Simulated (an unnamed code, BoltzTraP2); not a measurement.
## Strain and the band edges of LuCuS2

What does a small strain do to the gap and valleys of LuCuS2? The cell was relaxed beforehand at this level; its volume lies 2.8 % under that of the starting entry.

Program: the unnamed code. Level of theory: DFT PBEsol, scalar-relativistic, plane waves, PAW. Results are calculated unless marked as measured.

## (1) The starting structure

The structure is trigonal, space group P3m1 (No. 156). Conventional cell: a = 3.799 Å, b = 3.799 Å, c = 5.989 Å, α = 90.00°, β = 90.00°, γ = 120.00°. Nearest to Lu lie 6 S at 2.60 to 2.72 Å. Nearest to Cu lie 4 S at 2.27 to 2.30 Å. S has 1 Cu at 2.27 Å and 3 Lu at 2.60 Å nearest. Nearest to S lie 3 Cu at 2.30 Å and 3 Lu at 2.72 Å. Farther neighbours and most contacts between anions are not listed.

## (2) Tight relaxation

The runs that follow take small differences, which need a base closer to rest than an ordinary relaxation gives.

The input, input.yaml:

```yaml
crystal:
  lattice:
    - [3.7991017424, 0.0, 0.0]
    - [-1.8995508712, 3.2901186205, 0.0]
    - [0.0, 0.0, 5.9892302189]
  atoms:
    - { symbol: Lu, position: [0.3333333333, 0.6666666667, 0.0052906783] }
    - { symbol: Cu, position: [0.6666666667, 0.3333333333, 0.3924733493] }
    - { symbol: S, position: [0.6666666667, 0.3333333333, 0.7708199737] }
    - { symbol: S, position: [0.0, 0.0, 0.2744169988] }
kpoints:
  mp_grid: { grid: [9, 9, 6] }
hamiltonian:
  xc: pbesol
scf:
  occupations: { method: fixed }
output:
  forces: true
  stress: true
  eigenvalues: true
relax:
  adjacent_minimum: "off"
  f_tol: 0.001
  max_steps: 60
  cell: { stress_tol: 0.01 }
```

Command:

```
> dft run input.yaml --threads 2 --pin off --max-ram 5120MiB --backend cpu --events-out ev --progress --plain --runs-dir out
```

Numbers of over 12 decimals in the logs are rounded to 6 here.

What it wrote:

```text
Engine: dft, x86_64-unknown-linux-gnu
Pseudopotentials: kind: paw
Pseudopotential: Lu, paw, valence charge 25, recommended cutoff 420 eV (normal), Lu.paw
Pseudopotential: Cu, paw, valence charge 19, recommended cutoff 420 eV (normal), Cu.paw
Pseudopotential: S, paw, valence charge 6, recommended cutoff 420 eV (normal), S.paw
Functional definition: PBEsol
  exchange = pbesol_x
[...]
cell:  # Å, volume = 74.8624 Å³
    - [3.799102, 0.0, 0.0]
    - [-1.899551, 3.290119, 0.0]
    - [0.0, 0.0, 5.9892302189]
  atoms:
    - { symbol: Lu, position: [0.333333, 0.666667, 0.00529068] }
    - { symbol: Cu, position: [0.666667, 0.333333, 0.392473] }
    - { symbol: S, position: [0.666667, 0.333333, 0.770820] }
    - { symbol: S, position: [-3.2381504885438934e-17, -1.8503717076008884e-17, 0.274417] }
[key lines of the parts left out:]
SCF converged after 9 iterations
Free energy (F): -22975.596146 eV
Fermi energy:    11.194498 eV
P = ⅓ Tr σ = 0.0017 GPa (0.017 kbar)
```

Elapsed: 6.3 s, on 2 threads of AMD EPYC 9R45, shared host; peak memory 0.51 GiB; 12 s of CPU time.

Little changed from the start: no atom moved by 0.005 Å and no cell edge by 0.1 %.

This step gave:

```
free energy                         : -22975.5961 eV
pressure                            : 0.001737 GPa
energy per atom                     : -5743.8990 eV
volume per atom                     : 18.72 Å³
VBM k                               : 0, 0, 0
CBM k                               : 0, 0.4444, -0.5
gap on the ground-state mesh        : 1.217 eV
direct gap on the ground-state mesh : 1.798 eV
```

## (3) Curvature at the band edges

The curvature is taken from levels at small steps around each extremum, in 13 directions and at two step lengths.

input.yaml, the sections that differ from step 2:

```yaml
scf:
  occupations: { method: gaussian, width: 0.01 }
  n_extra_bands: 10
output:
  eigenvalues: true
  eigenstates:
    kpoints:
      - [0.0, -0.5, -0.5]
      - [0.004837167, -0.502418583, -0.5]
      - [0.0, -0.495810891, -0.5]
      - [0.0, -0.5, -0.492374275]
      - [0.003420393, -0.498748049, -0.5]
      - [0.003420393, -0.504672344, -0.5]
      - [0.003420393, -0.501710197, -0.494607798]
      - [0.003420393, -0.501710197, -0.505392202]
      [... 151 more points cut here ...]
checkpoint:
  read: start.run
  write: ck
  compress: false
  write_wavefunctions: false
  write_every: 100000
# crystal, kpoints, hamiltonian: as in step 2
# relax: removed
```

What it wrote:

```text
Warning: checkpoint.read: basis.xc_grid differs: saved 2, current 1 (points along each axis for each point of the dense box; where the key is left out runs that use forces, runs that use the stress, dielectric runs by a finite field, finite-displacement phonons, runs of phonons.displacement_patterns under a GGA or a meta-GGA, phonons by method: dfpt, dielectric runs by the response, runs on support functions, runs on [...]
[...]
--- Band table (eV; the first three rows and the last of 62) ---
  k-point 0: bands = [... 24 lower, 9.0460, 11.0065, 11.1945, 11.1945, 12.9926, 13.8010, 13.8010, 13.8661, ... 6 higher]
  k-point 1: bands = [... 24 lower, 9.1225, 10.6522, 11.0760, 11.0760, 13.0446, 13.7503, 13.7503, 14.2659, ... 6 higher]
  k-point 2: bands = [... 24 lower, 9.2935, 10.1134, 10.8244, 10.8244, 13.0757, 13.6695, 13.6695, 14.9203, ... 6 higher]
  k-point 61: bands = [... 24 lower, 8.9365, 9.3808, 9.5987, 9.7629, 13.8435, 14.6055, 14.7897, 16.3463, ... 6 higher]
[key lines of the parts left out:]
SCF converged after 2 iterations
Free energy (F): -22975.596164 eV
Fermi energy:    11.802896 eV
```

Wall time 7 s (2 threads); peak memory 0.57 GiB.

Numbers from this step:

```
free energy                     : -22975.5962 eV
gap                             : 1.187 eV
least direct gap at the extrema : 1.798 eV
```

Principal masses from central differences at 0.008 and 0.03 1/Å; none where several bands meet, where no mass tensor could be fitted or where the gap at the point is too small for a parabola. Band extrema:

| band | point | k1 | k2 | k3 | valleys in the zone | degeneracy | E - E_VBM (eV) | direct gap there (eV) | m1 (m_e) | m2 (m_e) | m3 (m_e) | DOS mass of one valley (m_e) | conductivity mass (m_e) | non-parabolicity (1/eV) |
| --- | --- | --- | --- | --- | --- | --- | --- | --- | --- | --- | --- | --- | --- | --- |
| conduction | L | 0 | -0.5 | -0.5 | 3 | 1 | 1.187 | 2.011 | 0.313 | 0.739 | 2.72 | 0.856 | 0.61 | - |
| conduction | Γ | 0 | 0 | 0 | 1 | 1 | 1.798 | 1.798 | 0.235 | 0.235 | 1.22 | 0.407 | 0.321 | - |
| valence | Γ | 0 | 0 | 0 | 1 | 2 | 0 | 1.798 | - | - | - | - | - | - |

The refined gap is 1.187 eV, 30 meV under the value on the ground-state mesh, which misses an extremum. Spin–orbit coupling is left out, and with these heavy atoms it can move the edges and change the masses.

## (4) Strained cell: uniform, +0.5 %

Uniform scaling of the cell gives the volume potentials and the stiffness against it.

The cell differs from the one that the last finished run ended in (a 3.799 → 3.818 Å, b 3.799 → 3.818 Å, c 5.989 → 6.019 Å).

The input, input.yaml:

```yaml
crystal:
  lattice:
    - [3.8180972511, 0.0, 0.0]
    - [-1.9090486256, 3.3065692136, 0.0]
    - [0.0, 0.0, 6.01917637]
  atoms:
    - { symbol: Lu, position: [0.3333333333, 0.6666666667, 0.0052906783] }
    - { symbol: Cu, position: [0.6666666667, 0.3333333333, 0.3924733493] }
    - { symbol: S, position: [0.6666666667, 0.3333333333, 0.7708199737] }
    - { symbol: S, position: [0.0, 0.0, 0.2744169988] }
kpoints:
  mp_grid: { grid: [6, 6, 4] }
hamiltonian:
  xc: pbesol
scf:
  occupations: { method: gaussian, width: 0.01 }
  n_extra_bands: 8
output:
  forces: true
  stress: true
  eigenvalues: true
  eigenstates:
    kpoints:
      - [0.5, 0.5, 0.5]
      - [0.0, 0.5, 0.5]
      - [0.5, 0.0, 0.5]
      - [0.0, 0.0, 0.0]
      - [0.0, 0.0, 0.0]
  write_potential: true
  volumetric_format: npy
relax:
  adjacent_minimum: "off"
  f_tol: 0.002
  max_steps: 30
```

What it wrote:

```text
[...]
--- Relaxed structure (5 steps of the walk, 5 accepted, 0 SCFs on fresh bases) ---
  F+E_penalty+E_count = -22975.58630206 eV   max|allowed force component| = 1.619e-4 eV/Å
  atoms:
    - { symbol: Lu, position: [0.333333, 0.666667, 0.00495589] }
    - { symbol: Cu, position: [0.666667, 0.333333, 0.393005] }
    - { symbol: S, position: [0.666667, 0.333333, 0.771546] }
    - { symbol: S, position: [-3.247476400083538e-17, -1.850371707600889e-17, 0.273494] }
[key lines of the parts left out:]
SCF converged after 6 iterations
Free energy (F): -22975.586302 eV
Fermi energy:    11.561937 eV
P = ⅓ Tr σ = -1.2648 GPa (-12.648 kbar)
```

Elapsed: 5.9 s, on 2 threads; peak memory 0.46 GiB.

Relaxation path:

| step | energy less that of the first step (eV) | largest force component (eV/Å) |
| --- | --- | --- |
| 1 | 0.0000 | 0.0675 |
| 2 | -0.0003 | 0.0289 |
| 3 | -0.0003 | 0.0070 |
| 4 | -0.0003 | 0.0036 |
| 5 | -0.0003 | 0.0002 |

Forces are held to the 6 operations that the run works with; a distortion that breaks them can't arise in this run.

Final coordinates:

```cif
data_structure
_symmetry_space_group_name_H-M 'P 1'
_symmetry_Int_Tables_number 1
_cell_length_a 3.8181
_cell_length_b 3.8181
_cell_length_c 6.0192
_cell_angle_alpha 90.000
_cell_angle_beta 90.000
_cell_angle_gamma 120.000
_cell_volume 75.99
loop_
_atom_site_label
_atom_site_type_symbol
_atom_site_fract_x
_atom_site_fract_y
_atom_site_fract_z
_atom_site_occupancy
Lu1 Lu 0.33333 0.66667 0.00496 1
Cu2 Cu 0.66667 0.33333 0.39300 1
S3 S 0.66667 0.33333 0.77155 1
S4 S 0.00000 0.00000 0.27349 1
```

From the run's Fermi level; bands 1 to 28 are filled. Levels at the listed points:

| k1 | k2 | k3 | band 26 (eV) | band 27 (eV) | band 28 (eV) | band 29 (eV) | band 30 (eV) | band 31 (eV) |
| --- | --- | --- | --- | --- | --- | --- | --- | --- |
| 0.5 | 0.5 | 0.5 | -2.691 | -1.554 | -1.416 | 0.6126 | 2.74 | 3.43 |
| 0 | 0.5 | 0.5 | -2.691 | -1.554 | -1.416 | 0.6126 | 2.74 | 3.43 |
| 0.5 | 0 | 0.5 | -2.691 | -1.554 | -1.416 | 0.6126 | 2.74 | 3.43 |
| 0 | 0 | 0 | -0.7956 | -0.6126 | -0.6126 | 1.141 | 2.005 | 2.005 |
| 0 | 0 | 0 | -0.7956 | -0.6126 | -0.6126 | 1.141 | 2.005 | 2.005 |

The pressure is -1.26 GPa.

## (5) Strained cell: uniform, -0.5 %

The opposite sign, so that central differences cancel the even orders.

The cell differs from the one that the last finished run ended in (a 3.818 → 3.780 Å, b 3.818 → 3.780 Å, c 6.019 → 5.959 Å).

input.yaml: that of step 4 with these lines changed.

```diff
@@ -2,5 +2,5 @@
   lattice:
-    - [3.8180972511, 0.0, 0.0]
-    - [-1.9090486256, 3.3065692136, 0.0]
-    - [0.0, 0.0, 6.01917637]
+    - [3.7801062337, 0.0, 0.0]
+    - [-1.8900531168, 3.2736680274, 0.0]
+    - [0.0, 0.0, 5.9592840678]
   atoms:
```

What it wrote:

```text
[...]
Crystal: 4 atoms, lattice volume = 73.745 Å³
Basis set: ecut = 420 eV, 1459 PW (Γ), exchange–correlation on 54×54×80 points (8 copies of the dense FFT grid, shifted against one another)
Bands: 36, of which v1, the nominal top of the filled ones, is band 28 counted from 1 (27 counted from 0)
Symmetry: 6 space group operations
[...]
--- Relaxed structure (4 steps of the walk, 4 accepted, 0 SCFs on fresh bases) ---
  F+E_penalty+E_count = -22975.58570203 eV   max|allowed force component| = 1.563e-3 eV/Å
  atoms:
    - { symbol: Lu, position: [0.333333, 0.666667, 0.00568588] }
    - { symbol: Cu, position: [0.666667, 0.333333, 0.392148] }
    - { symbol: S, position: [0.666667, 0.333333, 0.770103] }
    - { symbol: S, position: [-3.227838054919076e-17, -1.8503717076007886e-17, 0.275064] }
[key lines of the parts left out:]
SCF converged after 5 iterations
Free energy (F): -22975.585702 eV
Fermi energy:    12.018825 eV
P = ⅓ Tr σ = 1.4256 GPa (14.256 kbar)
```

Run time: 4.5 s. Hardware: 2 threads; peak memory 0.43 GiB.

No atom moved by 0.005 Å in the relaxation.

From the run's Fermi level; bands 1 to 28 are filled. Levels at the listed points:

| k1 | k2 | k3 | band 26 (eV) | band 27 (eV) | band 28 (eV) | band 29 (eV) | band 30 (eV) | band 31 (eV) |
| --- | --- | --- | --- | --- | --- | --- | --- | --- |
| 0.5 | 0.5 | 0.5 | -2.808 | -1.563 | -1.419 | 0.5736 | 2.823 | 3.53 |
| 0 | 0.5 | 0.5 | -2.808 | -1.563 | -1.419 | 0.5736 | 2.823 | 3.53 |
| 0.5 | 0 | 0.5 | -2.808 | -1.563 | -1.419 | 0.5736 | 2.823 | 3.53 |
| 0 | 0 | 0 | -0.765 | -0.5735 | -0.5735 | 1.266 | 2.018 | 2.018 |
| 0 | 0 | 0 | -0.765 | -0.5735 | -0.5735 | 1.266 | 2.018 | 2.018 |

The pressure is 1.43 GPa.

## (6) Strained cell: along x, +0.5 %

A stretch along x gives the potentials and stresses for that axis.

The cell differs from the one that the last finished run ended in (a 3.780 → 3.818 Å, b 3.780 → 3.804 Å, c 5.959 → 5.989 Å).

input.yaml: that of step 5 with these lines changed.

```diff
@@ -2,5 +2,5 @@
   lattice:
-    - [3.7801062337, 0.0, 0.0]
-    - [-1.8900531168, 3.2736680274, 0.0]
-    - [0.0, 0.0, 5.9592840678]
+    - [3.8180972511, 0.0, 0.0]
+    - [-1.9090486256, 3.2901186205, 0.0]
+    - [0.0, 0.0, 5.9892302189]
   atoms:
```

What it wrote:

```text
[...]
Crystal: 4 atoms, lattice volume = 75.237 Å³
Basis set: ecut = 420 eV, 1461 PW (Γ), exchange–correlation on 54×54×90 points (8 copies of the dense FFT grid, shifted against one another)
Bands: 36, of which v1, the nominal top of the filled ones, is band 28 counted from 1 (27 counted from 0)
Symmetry: 2 space group operations
[...]
--- Relaxed structure (5 steps of the walk, 5 accepted, 0 SCFs on fresh bases) ---
  F+E_penalty+E_count = -22975.58988706 eV   max|allowed force component| = 1.938e-3 eV/Å
  atoms:
    - { symbol: Lu, position: [0.333295, 0.666589, 0.00522674] }
    - { symbol: Cu, position: [0.666039, 0.332078, 0.392394] }
    - { symbol: S, position: [0.667261, 0.334521, 0.771192] }
    - { symbol: S, position: [7.252894525289915e-5, 0.000145058, 0.274188] }
[key lines of the parts left out:]
SCF converged after 3 iterations
Free energy (F): -22975.589887 eV
Fermi energy:    11.717259 eV
P = ⅓ Tr σ = -0.4104 GPa (-4.104 kbar)
```

The job ended after 10 s (2 threads; peak memory 0.5 GiB).

Hardly anything moved in the relaxation; the energy changed by under 0.2 meV an atom.

From the run's Fermi level; bands 1 to 28 are filled. Levels at the listed points:

| k1 | k2 | k3 | band 26 (eV) | band 27 (eV) | band 28 (eV) | band 29 (eV) | band 30 (eV) | band 31 (eV) |
| --- | --- | --- | --- | --- | --- | --- | --- | --- |
| 0.5 | 0.5 | 0.5 | -2.741 | -1.562 | -1.416 | 0.6011 | 2.775 | 3.467 |
| 0 | 0.5 | 0.5 | -2.731 | -1.578 | -1.407 | 0.6024 | 2.74 | 3.467 |
| 0.5 | 0 | 0.5 | -2.741 | -1.562 | -1.416 | 0.6011 | 2.775 | 3.467 |
| 0 | 0 | 0 | -0.7882 | -0.6133 | -0.601 | 1.165 | 1.982 | 2.018 |
| 0 | 0 | 0 | -0.7882 | -0.6133 | -0.601 | 1.165 | 1.982 | 2.018 |

## (7) Strained cell: along x, -0.5 %

The same strain reversed: the difference of the two runs gives the linear term.

The cell differs from the one that the last finished run ended in (a 3.818 → 3.780 Å, b 3.804 → 3.794 Å, γ 120.1 → 119.9°).

input.yaml: that of step 6 with these lines changed.

```diff
@@ -2,4 +2,4 @@
   lattice:
-    - [3.8180972511, 0.0, 0.0]
-    - [-1.9090486256, 3.2901186205, 0.0]
+    - [3.7801062337, 0.0, 0.0]
+    - [-1.8900531168, 3.2901186205, 0.0]
     - [0.0, 0.0, 5.9892302189]
```

What it wrote:

```text
[...]
Crystal: 4 atoms, lattice volume = 74.488 Å³
Basis set: ecut = 420 eV, 1461 PW (Γ), exchange–correlation on 54×54×90 points (8 copies of the dense FFT grid, shifted against one another)
Bands: 36, of which v1, the nominal top of the filled ones, is band 28 counted from 1 (27 counted from 0)
Symmetry: 2 space group operations
[...]
--- Relaxed structure (5 steps of the walk, 5 accepted, 0 SCFs on fresh bases) ---
  F+E_penalty+E_count = -22975.58968082 eV   max|allowed force component| = 1.943e-3 eV/Å
  atoms:
    - { symbol: Lu, position: [0.333357, 0.666713, 0.00540361] }
    - { symbol: Cu, position: [0.667314, 0.334628, 0.392748] }
    - { symbol: S, position: [0.666055, 0.332110, 0.770436] }
    - { symbol: S, position: [-5.917273749863285e-5, -0.000118345, 0.274414] }
[key lines of the parts left out:]
SCF converged after 3 iterations
Free energy (F): -22975.589681 eV
Fermi energy:    11.864919 eV
P = ⅓ Tr σ = 0.4845 GPa (4.845 kbar)
```

The job ended after 10 s (2 threads; peak memory 0.51 GiB; 20 s of CPU time).

Hardly anything moved in the relaxation; the energy changed by under 0.2 meV an atom.

From the run's Fermi level; bands 1 to 28 are filled. Levels at the listed points:

| k1 | k2 | k3 | band 26 (eV) | band 27 (eV) | band 28 (eV) | band 29 (eV) | band 30 (eV) | band 31 (eV) |
| --- | --- | --- | --- | --- | --- | --- | --- | --- |
| 0.5 | 0.5 | 0.5 | -2.763 | -1.561 | -1.424 | 0.5804 | 2.783 | 3.485 |
| 0 | 0.5 | 0.5 | -2.774 | -1.544 | -1.434 | 0.5783 | 2.82 | 3.486 |
| 0.5 | 0 | 0.5 | -2.763 | -1.561 | -1.424 | 0.5804 | 2.783 | 3.485 |
| 0 | 0 | 0 | -0.7784 | -0.5908 | -0.5783 | 1.237 | 1.996 | 2.037 |
| 0 | 0 | 0 | -0.7784 | -0.5908 | -0.5783 | 1.237 | 1.996 | 2.037 |

## (8) Strained cell: along z, +0.5 %

A stretch along z gives the potentials and stresses for that axis.

The cell differs from the one that the last finished run ended in (a 3.780 → 3.799 Å, c 5.989 → 6.019 Å; other edges change by under 0.2 %).

input.yaml: that of step 7 with these lines changed.

```diff
@@ -2,5 +2,5 @@
   lattice:
-    - [3.7801062337, 0.0, 0.0]
-    - [-1.8900531168, 3.2901186205, 0.0]
-    - [0.0, 0.0, 5.9892302189]
+    - [3.7991017424, 0.0, 0.0]
+    - [-1.8995508712, 3.2901186205, 0.0]
+    - [0.0, 0.0, 6.01917637]
   atoms:
```

What it wrote:

```text
[...]
Crystal: 4 atoms, lattice volume = 75.237 Å³
Basis set: ecut = 420 eV, 1461 PW (Γ), exchange–correlation on 54×54×90 points (8 copies of the dense FFT grid, shifted against one another)
Bands: 36, of which v1, the nominal top of the filled ones, is band 28 counted from 1 (27 counted from 0)
Symmetry: 6 space group operations
[...]
--- Relaxed structure (5 steps of the walk, 5 accepted, 0 SCFs on fresh bases) ---
  F+E_penalty+E_count = -22975.58978450 eV   max|allowed force component| = 8.472e-5 eV/Å
  atoms:
    - { symbol: Lu, position: [0.333333, 0.666667, 0.00513326] }
    - { symbol: Cu, position: [0.666667, 0.333333, 0.393299] }
    - { symbol: S, position: [0.666667, 0.333333, 0.770795] }
    - { symbol: S, position: [-3.230611289382818e-17, -1.8503717076008884e-17, 0.273774] }
[key lines of the parts left out:]
SCF converged after 4 iterations
Free energy (F): -22975.589784 eV
Fermi energy:    11.708187 eV
P = ⅓ Tr σ = -0.4125 GPa (-4.125 kbar)
```

Wall time 6 s (2 threads); peak memory 0.45 GiB; 11 s of CPU time.

[end of part 1 of 2]

[Launcher and loader lines and one remark on files are left out of these logs.]

[Logs are printed without paths, hosts, clocks, repeated set-up lines and the standing remarks that a program may print on its own settings, such as how far it seeks lower states.]

[Hosts, paths, dates, database ids (printed as entryN), source tags and the programs' standing remarks are cut or masked in the printed files.]
